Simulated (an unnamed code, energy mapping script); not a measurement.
**MnPt: exchange couplings from total energies**

Wanted: the magnetic order of MnPt, its couplings and an estimate of its ordering temperature, by LDA.

Program: the unnamed code. Level of theory: LDA; plane waves, collinear spin, no spin–orbit coupling. Results are calculated unless marked as measured.

**What experiment says.**

“Crystal and magnetic structure of antiferromagnetic Mn2PtPd” (2020, arxiv:2003.11569) quotes from earlier work for MnPt, L1_0 (CuAu-I type) (bulk crystal): ordering temperature (Neel temperature) 970 K [literature value quoted for comparison; sample details not given].

Most raw output is cut from this account.

In doubt: warnings of the run leave room for a lower electronic state (steps 2, 4, 6, 8, 10, 12), so energies may not be the lowest and differences between runs may mislead.

### 1. Starting point

The structure is tetragonal, space group P4/mmm (No. 123). Conventional cell: a = 2.830 Å, b = 2.830 Å, c = 3.660 Å, α = 90.00°, β = 90.00°, γ = 90.00°. Mn has 8 Pt at 2.71 Å and 4 Mn at 2.83 Å nearest. Nearest to Pt lie 8 Mn at 2.71 Å and 4 Pt at 2.83 Å. Farther neighbours are not listed.

A plain semilocal functional is the cheapest rung. It tends to spread open shells too far.

### 2. Parallel start in cell A (4 atoms)

Each cell gets its own parallel run on the same mesh, so that most of the mesh error cancels in the differences.

Input file input.yaml:

```yaml
crystal:
  lattice:
    - [-2.83, 0.0, 0.0]
    - [0.0, 2.83, 3.66]
    - [0.0, 2.83, -3.66]
  atoms:
    - { symbol: Mn, position: [0.0, 0.0, 0.0], spin: 3.5 }
    - { symbol: Mn, position: [0.0, 0.5, 0.5], spin: 3.5 }
    - { symbol: Pt, position: [0.5, 0.5, 0.0] }
    - { symbol: Pt, position: [0.5, 0.0, 0.5] }
magnetization:
  spin_polarized: true
kpoints:
  mp_grid: { grid: [15, 10, 10] }
hamiltonian:
  xc: lda
scf:
  occupations: { method: fermi_dirac, width: 0.1 }
output:
  eigenvalues: true
```

Run with:

```console
$ dft run input.yaml --threads 8 --pin off --max-ram 61440MiB --backend cuda --events-out ev --progress --plain --runs-dir out --max-vram 78GiB
```

The job ended after 5 s (1 × NVIDIA GB200 with 8 threads of Arm Neoverse V2, shared host; peak memory 1.2 GiB).

Spin moment in the sphere by atom:

```
atom  spin moment in the sphere (μB)
 Mn1                            3.55
 Mn2                            3.55
 Pt3                            0.34
 Pt4                            0.34
```

The run ends ferromagnetic.

### 3. Run 2 (compensated +−; cell A, 4 atoms)

This order reverses 2 of the 4 neighbours at 2.83 Å, 2 of the 2 neighbours at 3.66 Å and 4 of the 4 neighbours at 4.00 Å, counted for an average magnetic atom.

input.yaml: that of step 2 with these lines changed.

```diff
@@ -7,3 +7,3 @@
     - { symbol: Mn, position: [0.0, 0.0, 0.0], spin: 3.5 }
-    - { symbol: Mn, position: [0.0, 0.5, 0.5], spin: 3.5 }
+    - { symbol: Mn, position: [0.0, 0.5, 0.5], spin: -3.5 }
     - { symbol: Pt, position: [0.5, 0.5, 0.0] }
```

It took 4.8 s on 1 × NVIDIA GB200 with 8 threads; peak memory 1.2 GiB.

Spin moment in the sphere by atom:

```
atom  spin moment in the sphere (μB)
 Mn1                            3.51
 Mn2                           -3.51
 Pt3                            0.00
 Pt4                            0.00
```

The run ends antiferromagnetic, 65.83 meV a magnetic atom below the parallel order of its cell (energies taken at zero occupation width, not the printed F).

### 4. Run 3 (parallel; cell B, 4 atoms)

The parallel order again, as the reference for this cell.

This run holds the same structure in another cell (b 4.626 → 2.830 Å, c 4.626 → 7.320 Å, α 104.6 → 90.0°).

input.yaml, the sections that differ from step 3:

```yaml
crystal:
  lattice:
    - [2.83, 0.0, 0.0]
    - [0.0, 2.83, 0.0]
    - [0.0, 0.0, 7.32]
  atoms:
    - { symbol: Mn, position: [0.0, 0.0, 0.0], spin: 3.5 }
    - { symbol: Mn, position: [0.0, 0.0, 0.5], spin: 3.5 }
    - { symbol: Pt, position: [0.5, 0.5, 0.25] }
    - { symbol: Pt, position: [0.5, 0.5, 0.75] }
kpoints:
  mp_grid: { grid: [15, 15, 6] }
# magnetization, hamiltonian, scf, output: as in step 3
```

Wall time 3.3 s (1 × NVIDIA GB200 with 8 threads); peak memory 1.1 GiB.

The run ends ferromagnetic. For each magnetic atom its energy differs from the parallel run of the first cell by 0.39 meV, an error that one common reference would have brought in.

### 5. Compensated +− start in cell B (4 atoms)

This order reverses 0 of the 4 neighbours at 2.83 Å, 2 of the 2 neighbours at 3.66 Å and 0 of the 4 neighbours at 4.00 Å, counted for an average magnetic atom.

input.yaml: that of step 4 with these lines changed.

```diff
@@ -7,3 +7,3 @@
     - { symbol: Mn, position: [0.0, 0.0, 0.0], spin: 3.5 }
-    - { symbol: Mn, position: [0.0, 0.0, 0.5], spin: 3.5 }
+    - { symbol: Mn, position: [0.0, 0.0, 0.5], spin: -3.5 }
     - { symbol: Pt, position: [0.5, 0.5, 0.25] }
```

It took 2.7 s on 1 × NVIDIA GB200 with 8 threads; peak memory 1.1 GiB; 11 s of CPU time.

The run ends antiferromagnetic, 58.12 meV a magnetic atom below the parallel order of its cell (energies taken at zero occupation width, not the printed F).

### 6. Run 5 (parallel; cell C, 4 atoms)

A new cell needs its own zero of energy.

This run holds the same structure in another cell (a 2.830 → 3.660 Å, b 2.830 → 4.002 Å, c 7.320 → 4.002 Å).

input.yaml, the sections that differ from step 5:

```yaml
crystal:
  lattice:
    - [0.0, 0.0, -3.66]
    - [2.83, 2.83, 0.0]
    - [2.83, -2.83, 0.0]
  atoms:
    - { symbol: Mn, position: [0.0, 0.0, 0.0], spin: 3.5 }
    - { symbol: Mn, position: [0.0, 0.5, 0.5], spin: 3.5 }
    - { symbol: Pt, position: [0.5, 0.5, 0.0] }
    - { symbol: Pt, position: [0.5, 0.0, 0.5] }
kpoints:
  mp_grid: { grid: [12, 11, 11] }
# magnetization, hamiltonian, scf, output: as in step 5
```

Elapsed: 2.8 s, on 1 × NVIDIA GB200 with 8 threads; peak memory 1.2 GiB.

The run ends ferromagnetic. For each magnetic atom its energy differs from the parallel run of the first cell by 1.49 meV, an error that one common reference would have brought in.

### 7. Order 6: compensated +−, cell C of 4 atoms

This order reverses 4 of the 4 neighbours at 2.83 Å, 0 of the 2 neighbours at 3.66 Å and 0 of the 4 neighbours at 4.00 Å, counted for an average magnetic atom.

input.yaml: that of step 6 with these lines changed.

```diff
@@ -7,3 +7,3 @@
     - { symbol: Mn, position: [0.0, 0.0, 0.0], spin: 3.5 }
-    - { symbol: Mn, position: [0.0, 0.5, 0.5], spin: 3.5 }
+    - { symbol: Mn, position: [0.0, 0.5, 0.5], spin: -3.5 }
     - { symbol: Pt, position: [0.5, 0.5, 0.0] }
```

Run time: 2.5 s. Hardware: 1 × NVIDIA GB200 with 8 threads; peak memory 1.1 GiB.

The run ends antiferromagnetic, 362.94 meV a magnetic atom below the parallel order of its cell (energies taken at zero occupation width, not the printed F).

### 8. Order 7: parallel, cell D of 4 atoms

This run holds the same structure in another cell (a 3.660 → 4.002 Å, c 4.002 → 4.626 Å, α 90.0 → 115.6°, β 90.0 → 115.6°).

input.yaml, the sections that differ from step 7:

```yaml
crystal:
  lattice:
    - [2.83, 2.83, 0.0]
    - [2.83, -2.83, 0.0]
    - [-2.83, 0.0, -3.66]
  atoms:
    - { symbol: Mn, position: [0.0, 0.0, 0.0], spin: 3.5 }
    - { symbol: Mn, position: [0.5, 0.5, 0.0], spin: 3.5 }
    - { symbol: Pt, position: [0.25, 0.75, 0.5] }
    - { symbol: Pt, position: [0.75, 0.25, 0.5] }
kpoints:
  mp_grid: { grid: [12, 12, 12] }
# magnetization, hamiltonian, scf, output: as in step 7
```

The job ended after 3.2 s (1 × NVIDIA GB200 with 8 threads; peak memory 1.1 GiB; 14 s of CPU time).

The run ends ferromagnetic. For each magnetic atom its energy differs from the parallel run of the first cell by 0.91 meV, an error that one common reference would have brought in.

### 9. Compensated +− start in cell D (4 atoms)

This order reverses 4 of the 4 neighbours at 2.83 Å, 2 of the 2 neighbours at 3.66 Å and 0 of the 4 neighbours at 4.00 Å, counted for an average magnetic atom.

input.yaml: that of step 8 with these lines changed.

```diff
@@ -7,3 +7,3 @@
     - { symbol: Mn, position: [0.0, 0.0, 0.0], spin: 3.5 }
-    - { symbol: Mn, position: [0.5, 0.5, 0.0], spin: 3.5 }
+    - { symbol: Mn, position: [0.5, 0.5, 0.0], spin: -3.5 }
     - { symbol: Pt, position: [0.25, 0.75, 0.5] }
```

Wall time 2.5 s (1 × NVIDIA GB200 with 8 threads); peak memory 1.1 GiB.

The run ends antiferromagnetic, 281.53 meV a magnetic atom below the parallel order of its cell (energies taken at zero occupation width, not the printed F).

### 10. Order 9: parallel, cell E of 4 atoms

This run holds the same structure in another cell (a 4.002 → 2.830 Å, b 4.002 → 3.660 Å, c 4.626 → 5.660 Å, α 115.6 → 90.0°, β 115.6 → 90.0°).

input.yaml, the sections that differ from step 9:

```yaml
crystal:
  lattice:
    - [-2.83, 0.0, 0.0]
    - [0.0, 0.0, -3.66]
    - [0.0, -5.66, 0.0]
  atoms:
    - { symbol: Mn, position: [0.0, 0.0, 0.5], spin: 3.5 }
    - { symbol: Mn, position: [0.0, 0.0, 0.0], spin: 3.5 }
    - { symbol: Pt, position: [0.5, 0.5, 0.25] }
    - { symbol: Pt, position: [0.5, 0.5, 0.75] }
kpoints:
  mp_grid: { grid: [15, 12, 8] }
# magnetization, hamiltonian, scf, output: as in step 9
```

Run time: 5.3 s. Hardware: 1 × NVIDIA GB200 with 8 threads; peak memory 1.2 GiB.

The run ends ferromagnetic. For each magnetic atom its energy differs from the parallel run of the first cell by 1.56 meV, an error that one common reference would have brought in.

### 11. Run 10 (compensated +−; cell E, 4 atoms)

This order reverses 2 of the 4 neighbours at 2.83 Å, 0 of the 2 neighbours at 3.66 Å and 4 of the 4 neighbours at 4.00 Å, counted for an average magnetic atom.

input.yaml: that of step 10 with these lines changed.

```diff
@@ -7,3 +7,3 @@
     - { symbol: Mn, position: [0.0, 0.0, 0.5], spin: 3.5 }
-    - { symbol: Mn, position: [0.0, 0.0, 0.0], spin: 3.5 }
+    - { symbol: Mn, position: [0.0, 0.0, 0.0], spin: -3.5 }
     - { symbol: Pt, position: [0.5, 0.5, 0.25] }
```

Elapsed: 4.4 s, on 1 × NVIDIA GB200 with 8 threads; peak memory 1.2 GiB.

The run ends antiferromagnetic, 234.88 meV a magnetic atom below the parallel order of its cell (energies taken at zero occupation width, not the printed F).

### 12. Parallel start in cell F (6 atoms)

input.yaml, the sections that differ from step 11:

```yaml
crystal:
  lattice:
    - [2.83, 0.0, 0.0]
    - [0.0, 2.83, 0.0]
    - [0.0, 0.0, 10.98]
  atoms:
    - { symbol: Mn, position: [0.0, 0.0, 0.0], spin: 3.5 }
    - { symbol: Mn, position: [0.0, 0.0, 0.333333333], spin: 3.5 }
    - { symbol: Mn, position: [0.0, 0.0, 0.666666667], spin: 3.5 }
    - { symbol: Pt, position: [0.5, 0.5, 0.166666667] }
    - { symbol: Pt, position: [0.5, 0.5, 0.5] }
    - { symbol: Pt, position: [0.5, 0.5, 0.833333333] }
kpoints:
  mp_grid: { grid: [15, 15, 4] }
# magnetization, hamiltonian, scf, output: as in step 11
```

Elapsed: 3.2 s, on 1 × NVIDIA GB200 with 8 threads; peak memory 1.2 GiB; 15 s of CPU time.

The run ends ferromagnetic. For each magnetic atom its energy differs from the parallel run of the first cell by 0.39 meV, an error that one common reference would have brought in.

### 13. Uncompensated ++− start in cell F (6 atoms)

This order reverses 0 of the 4 neighbours at 2.83 Å, 1.33 of the 2 neighbours at 3.66 Å and 0 of the 4 neighbours at 4.00 Å, counted for an average magnetic atom.

input.yaml: that of step 12 with these lines changed.

```diff
@@ -8,3 +8,3 @@
     - { symbol: Mn, position: [0.0, 0.0, 0.333333333], spin: 3.5 }
-    - { symbol: Mn, position: [0.0, 0.0, 0.666666667], spin: 3.5 }
+    - { symbol: Mn, position: [0.0, 0.0, 0.666666667], spin: -3.5 }
     - { symbol: Pt, position: [0.5, 0.5, 0.166666667] }
```

The job ended after 3.7 s (1 × NVIDIA GB200 with 8 threads; peak memory 1.2 GiB; 17 s of CPU time).

The run ends ferrimagnetic, 36.55 meV a magnetic atom below the parallel order of its cell (energies taken at zero occupation width, not the printed F).

### 14. From energies to couplings

Each energy difference is a sum of couplings weighted by the pairs that the order reverses. A few near shells are fitted to the differences by least squares. Energies are those extrapolated to zero occupation width, not the free energies F.

The orders that converged (zero: parallel moments in the same cell):

```
                      order  atoms  energy (meV a magnetic atom)  moments (μB)  moments kept as typed  opposed neighbours at 2.83, 3.66, 4.00 Å
         parallel in cell A      4                          0.00          3.55                    yes                                   0, 0, 0
   compensated +− in cell A      4                        -65.83          3.51                    yes                                   2, 2, 4
         parallel in cell B      4                          0.00          3.55                    yes                                   0, 0, 0
   compensated +− in cell B      4                        -58.12          3.56                    yes                                   0, 2, 0
         parallel in cell C      4                          0.00          3.55                    yes                                   0, 0, 0
   compensated +− in cell C      4                       -362.94          3.57                    yes                                   4, 0, 0
         parallel in cell D      4                          0.00          3.55                    yes                                   0, 0, 0
   compensated +− in cell D      4                       -281.53          3.49                    yes                                   4, 2, 0
         parallel in cell E      4                          0.00          3.55                    yes                                   0, 0, 0
   compensated +− in cell E      4                       -234.88          3.55                    yes                                   2, 0, 4
         parallel in cell F      6                          0.00          3.55                    yes                                   0, 0, 0
uncompensated ++− in cell F      6                        -36.55  3.55 to 3.57                    yes                                0, 1.33, 0
```

Couplings from the energies, with E = −Σ J e·e over ordered pairs:

```
 pair  distance (Å)  neighbours  J (meV)
Mn–Mn          2.83           4    -36.7
Mn–Mn          3.66           2     22.7
Mn–Mn          4.00           4     3.13
Mn–Mn          4.63           8    -4.33
Mn–Mn          5.42           8    -4.90
```

These orders cannot tell some unfitted shells from fitted ones: the value at 2.83 Å holds J(2.83) + 2 J(6.33) and the value at 3.66 Å holds J(3.66) + 4 J(6.74); other unfitted shells add to the values wholly or in part.

Adding the shell at 7.31 Å gives -37, 23, 3.2, -6.0, -4.9 and 0.82 meV and a mean-field temperature of 1559 K, an exact solve that tests nothing.

In mean field these couplings order at 1548 K, at q = (0.50, 0.50, 0.00) in fractions of the conventional cell's reciprocal vectors, and give a Curie–Weiss temperature of -1260 K.

### 15. Ordering temperature by Monte Carlo

Mean field ignores fluctuations and overstates the ordering temperature, so the model is also sampled. The heat capacity peaks where order sets in.

Classical unit spins with these couplings on 6×6×6 copies of a cell that holds the lowest order (432 spins), heat-bath sweeps, cooled from random directions, 400 sweeps to settle and 1200 measured at each temperature.

```
T (K)  order along the lowest pattern  net moment  heat capacity (k_B a spin)
  186                            0.94        0.01                        1.11
  318                            0.90        0.01                        1.07
  515                            0.82        0.02                        1.33
  647                            0.76        0.02                        1.25
  779                            0.69        0.02                        1.51
  977                            0.52        0.03                        2.22
 1109                            0.33        0.03                        1.83
 1241                            0.18        0.03                        0.92
 1373                            0.13        0.03                        0.66
 1571                            0.10        0.03                        0.37
 1703                            0.09        0.03                        0.31
```

The smoothed heat capacity peaks at 988 K.

### 16. Comparison

The first set of orders, under PBEsol, took 42 s of wall time summed over its finished orders (seed run apart), these 44 s.

```
                           quantity  this set  first set
                   J at 2.83 Å, meV     -36.7      -35.6
                   J at 3.66 Å, meV      22.7       23.8
                   J at 4.00 Å, meV      3.13       3.57
                   J at 4.63 Å, meV     -4.33      -4.55
                   J at 5.42 Å, meV     -4.90      -5.02
ordering temperature, mean field, K      1548       1551
 heat-capacity peak, Monte Carlo, K       988       1012
```

The coupling that led in the first set goes from -35.6 to -36.7 meV.

### 17. Summary of results

| Property | Result |
| --- | --- |
| lowest order tried | compensated +− in cell C |
| largest fitted value (a combination of shells), Mn–Mn at 2.83 Å | -36.7 meV |
| ordering temperature, mean field | 1548 K |
| heat-capacity peak, Monte Carlo | 988 K |

In words: Of the orders tried, MnPt prefers the order “compensated +− in cell C” under LDA, with 4 of 4 neighbours at 2.83 Å, 0 of 2 neighbours at 3.66 Å and 0 of 4 neighbours at 4.00 Å opposed, and the heat capacity of the fitted model peaks near 988 K (Monte Carlo, classical spins). The coupling at 2.83 Å is 1.0 times that of the first set, at 1.0 times the wall time. The largest fitted value is -37 meV, at 2.83 Å. It is a combination of shells that these orders cannot split, so neither its size nor its sign can be laid on that pair alone. No fitted order reverses the pairs at 5.66 Å, so their coupling is unknown and is set to zero in the model. With 6 differences for 5 couplings the fit misses by 1.5 meV at most, a small part of the spread. In the fitted orders moments change by up to 1.8 % against the parallel run of the same cell, so their size stays put. Every order is gapless on its mesh at this level. In a metal exchange reaches farther, and a short model of fixed moments is less apt. Monte Carlo puts the peak at 0.64 of the mean-field temperature, since mean field leaves out fluctuations. In tests on simple cubic and body-centred models such peaks lay 5 to 6 % under the bulk value. The parallel order holds 4 μB a magnetic atom, spin 2; the common factor (S+1)/S would raise the classical 988 K to 1482 K, a correction that often overshoots. The classical value and the one scaled by (S+1)/S differ by a factor of 1.5, so closeness of either to the measured temperature is partly a matter of convention.

Comparison with the measured values:

| quantity | measured | LDA, Monte Carlo | LDA, Monte Carlo × (S+1)/S |
| --- | --- | --- | --- |
| ordering temperature (spin model) (K) | 970 | 988 (+1.8 %) | 1482 (+52.7 %) |

Measured values from arxiv:2003.11569 (2020).

**Verdict.** The ordering temperature is off by +1.8 % at LDA, Monte Carlo. No cell relaxation is part of this session.

[Logs and program files are shortened in this print: banners, set-up blocks, solver, clock and traceback lines can be left out without a mark of their own.]

[Logs are printed without paths, hosts, clocks, repeated set-up lines and the standing remarks that a program may print on its own settings, such as how far it seeks lower states.]

[Hosts, paths, dates, database ids (printed as entryN), source tags and the programs' standing remarks are cut or masked in the printed files.]

[Where a cell is said to come from a database of computed structures, the database is the Materials Project.]
